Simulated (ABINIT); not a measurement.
# Image-charge energy of a triply charged defect in two supercells of cubic BAs

A point defect in zinc-blende BAs is to be computed with a charge of 3 e and relaxed atoms. The calculation repeats the defect periodically, so its energy includes an interaction with images that don't exist in the real crystal. Whoever wants formation energies or charge-transition levels must know how large this artefact is in a 4×4×4 and in a 2×5×5 supercell, and whether a larger cell could bring it below 0.1 eV.

The dielectric constant is a computed LDA linear-response value. The static constant is the right one because the relaxing atoms take part in the screening. The starting structure came from the Crystallography Open Database.

| quantity | symbol | value | unit | origin |
| --- | --- | --- | --- | --- |
| size of the defect's charge | q | 3 | e | chosen condition |
| volume of the unit cell | V_0 | 26.278 | Å³ | from the cell |
| atoms in it | N_0 | 2 | – | from the cell |
| cells in the 4×4×4 supercell | n_1 | 64 | – | chosen condition |
| cells in the 2×5×5 supercell | n_2 | 50 | – | chosen condition |
| static dielectric constant | ε | 10.09 | – | computed [1] |

[1] Computed: ABINIT 10.8.3, DFT LDA, scalar-relativistic, plane waves, HGH norm-conserving pseudopotentials.

Constants: e^2/4πε_0 = 14.4 eV Å.

Edges and angles of the unit cell (from the cell):

| a (Å) | b (Å) | c (Å) | α (°) | β (°) | γ (°) |
| --- | --- | --- | --- | --- | --- |
| 3.337 | 3.337 | 3.337 | 60.00 | 60.00 | 60.00 |

## A student's solution (contains an error)

I replace the 4×4×4 supercell by a sphere of the same volume:

R₁ = (3 n₁V₀/4π)^(1/3) = 7.377 Å

The image energy of the sphere is

E₁ = (9/10) (e²/4πε₀) q²/(εR₁) = 1.567 eV

The cell has 64 × 2 atoms. A larger cell dilutes the defects, so the energy falls in proportion to the number of atoms. For 0.1 eV I need

N = 64 × 2 × 1.567/0.1 ≈ 2000 atoms

This is large but feasible.

## Tutor: a Coulomb energy follows distance, not concentration

The radius and the energy are right; the last step is wrong. The energy falls as 1/L, where L is the linear size of the cell, and not as 1/N. Doubling every edge would have shown it: the cell then holds eight times the atoms, but all images are only twice as far away, so the energy is halved to about 0.8 eV. The student's rule would have made it about 0.2 eV.

## From the periodic charge to the sphere

A periodic array of net charges has no finite energy. The calculation therefore adds a uniform background of charge −q per cell. If the defect is a point charge and the host a linear, homogeneous dielectric, the energy per cell due to images and background is

E_per = −α q²e²/(8πε₀εL), with L = V^(1/3)

Here q counts elementary charges, and α depends only on the shape of the lattice. The image energy E quoted below is the size of this negative term, which has to be added back to the computed energy.

To estimate α from the volume alone, the cell is replaced by a sphere of radius R. It is neutral and spherically symmetric, has no field outside, and so doesn't interact with its neighbours. In units of e²/(4πε₀ε), its energy has two parts:

point charge with background: −(3/2) q²/R

background with itself: +(3/5) q²/R

The sum is −(9/10) q²/R, hence

E = (9/10) (e²/4πε₀) q²/(εR)

α_sphere = (9/5)(4π/3)^(1/3)

No lattice can exceed this α. To see why, spread each point charge evenly over a ball of radius R. The field energy of balls and background together can't be negative. Going back to points removes the self-energy (3/5) q²/R of each ball and lowers its energy with the background by (3/10) q²/R, while the repulsion between points is at least that between balls. The energy therefore can't lie below −(9/10) q²/R. Equality would need balls that fill space without overlap.

In an anisotropic crystal, scaling each principal axis by 1/√εᵢ leads back to the vacuum problem, with a deformed lattice and the geometric mean of the εᵢ. In cubic BAs the tensor is a single number, so only the shape of the supercell matters.

## The numbers again

For the 4×4×4 supercell:

R₁ = (3 × 64 × 26.278 Å³/4π)^(1/3) = (5045 Å³/4π)^(1/3) = 7.377 Å

E₁ = 0.9 × 3² × 14.4 eV Å/(10.09 × 7.377 Å) = 0.9 × 3² × 14.4 eV Å/(74.43 Å) = 1.567 eV

For the 2×5×5 supercell:

R₂ = (3 × 50 × 26.278 Å³/4π)^(1/3) = (3942 Å³/4π)^(1/3) = 6.795 Å

E₂ = 0.9 × 3² × 14.4 eV Å/(10.09 × 6.795 Å) = 0.9 × 3² × 14.4 eV Å/(68.56 Å) = 1.701 eV

Since R grows as N^(1/3), the energy falls as N^(−1/3). Enlarging the 4×4×4 cell at fixed shape until 0.1 eV is reached takes

N = n₁N₀ (E₁/0.1 eV)³ = 64 × 2 × (1.567/0.1)³ = 4.9×10⁵ atoms

The artefact also shifts the charge-transition levels. As it grows with q², the level between charges q and q − 1 is wrong, if nothing is corrected, by

δε = E₁(2q − 1)/q² = 1.567 eV × (2 × 3 − 1)/3² = 0.871 eV

For a positive defect the uncorrected level lies too high by this amount.

## What the shape of the cell changes

The reference is an Ewald sum over the actual lattice of each supercell. It uses the same point charge and the same dielectric constant, so it tests only the replacement of the cell by a sphere.

| quantity | by hand | reference | unit | hand value less reference |
| --- | --- | --- | --- | --- |
| 4×4×4 supercell | 1.567 | 1.560 (a) | eV | +0.0070 (+0.4 %) |
| 2×5×5 supercell | 1.701 | 1.329 (a) | eV | +0.372 (+28 %) |

(a) Ewald sum for the lattice of the supercell with the full dielectric tensor.

For the 4×4×4 cell the sphere is 0.4 % too high, on the side the bound requires. This supercell keeps the face-centred cubic arrangement of the primitive cell, in which the nearest images are as far apart as the volume allows.

For the 2×5×5 cell the estimate is 28 % too high. The nearest images are two primitive edges away, about 6.7 Å, which is less than R₂: the equivalent sphere reaches past the neighbouring defect. The repulsion of these near images lowers α. The volume alone even gives the wrong order, since the Ewald energy is smaller in the 2×5×5 cell. That is no advantage, because the defect's orbitals and strain field overlap more strongly with the near images.

An error in ε cancels in this comparison but not in the energies themselves. Semilocal functionals tend to overstate ε, which makes the image energies too low. If ε were 5 % too high, for example, the energies would be about 5 % too low and the number of atoms about 15 % too low. Roughly half a million atoms are needed either way, far beyond a routine defect calculation. The practical course is a compact cell with the Ewald energy of 1.560 eV added back.

## Where the formula holds

- **Size:** The cell must be large compared with the defect's charge cloud and with the atomic spacing, and roughly equal in all directions if the sphere is used. In smaller cells, terms in 1/L³ from the extent of the charge and from the potential alignment matter. Once orbitals overlap, defect bands form and no electrostatic correction suffices. The short direction of the 2×5×5 cell is suspect on both counts.
- **Coupling:** The host must respond linearly, and the charge must stay bound to the defect. If it spreads into a band state, the point-charge picture fails.
- **Atomic motion:** With atoms held fixed, the electronic dielectric constant replaces the static one. In BAs, whose bonds are nearly nonpolar, the change is small.
- **Doping and temperature:** The host must be insulating. If free carriers are present in the calculation, they screen the images over a finite length and the 1/L law ends. Temperature enters only through ε and the cell volume, as long as it excites no such carriers.

Wall times in the study that this comes from, which may hold more runs than are used here (ABINIT, LDA, BAs, 2 atoms, k-mesh 8×8×8), on shared hosts:

| run | cutoff | hardware | wall time |
| --- | --- | --- | --- |
| relax cell and atoms | 49 Ha | 4 MPI ranks of Arm Neoverse V2 | 18 s |
| zone-centre analysis | 40 Ha | 1 thread of Arm Neoverse V2 | 0.49 s |

Each time is that of one step. Some steps read the files of earlier runs, which need not all be listed here.
